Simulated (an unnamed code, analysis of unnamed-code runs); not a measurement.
## Migration in ScOF (P2_1/c): V_O hop (2.6 Å), charge +2

The cell holds 47 atoms: 16 Sc, 15 O and 16 F. Cell: a = 9.451 Å, b = 8.407 Å, c = 9.451 Å, α = 109.8°, β = 114.3°, γ = 108.8°. It derives from ScOF (space group P2_1/c). Nearest the centre at fractional (0.500, 0.500, 0.500): O21 at 1.16 Å, Sc12 at 1.79 Å, Sc1 at 1.79 Å, F33 at 2.27 Å, F42 at 2.46 Å, O28 at 2.73 Å, O25 at 2.77 Å, Sc7 at 2.90 Å. The cell carries charge +2.

| Quantity | Value |
| --- | --- |
| method | plane-wave PAW DFT, PBEsol; relaxation of all atoms of a defect supercell at fixed charge in a uniform background (and 1 further level or step) |
| program | unnamed code |
| settings of one run | cutoff 420 eV, 1×1×1 k-mesh, hop length ideal 2.63901 Å |
| cost | 3 runs, 4.1 min in all on 8 threads of Arm Neoverse N1, shared host (the runs of this entry) |
| notes | The cell carries charge +2 in a uniform background. One k-point samples the zone, so gaps and level spacings can miss the band edges. Limits: one k-point off the zone centre stands for the whole zone; periodic copies of the defect are only 8.4 Å apart. |
| barrier forward | 0.89 eV |
| barrier backward | 0.89 eV |
| end less start | 0.00 eV |
| hop length | 2.32 Å |
| band iterations, as the log counts them | 8 |

The top of the band lies 0.89 eV above the start and 0.89 eV above the end, which are alike in energy and neighbours. With an assumed prefactor of 1e13 per second it gives one hop a second along this one path at about 340 K; whether such hops link up through the crystal wasn't checked.

[Hosts, paths, dates, database ids (printed as entryN), source tags and the programs' standing remarks are cut or masked in the printed files.]
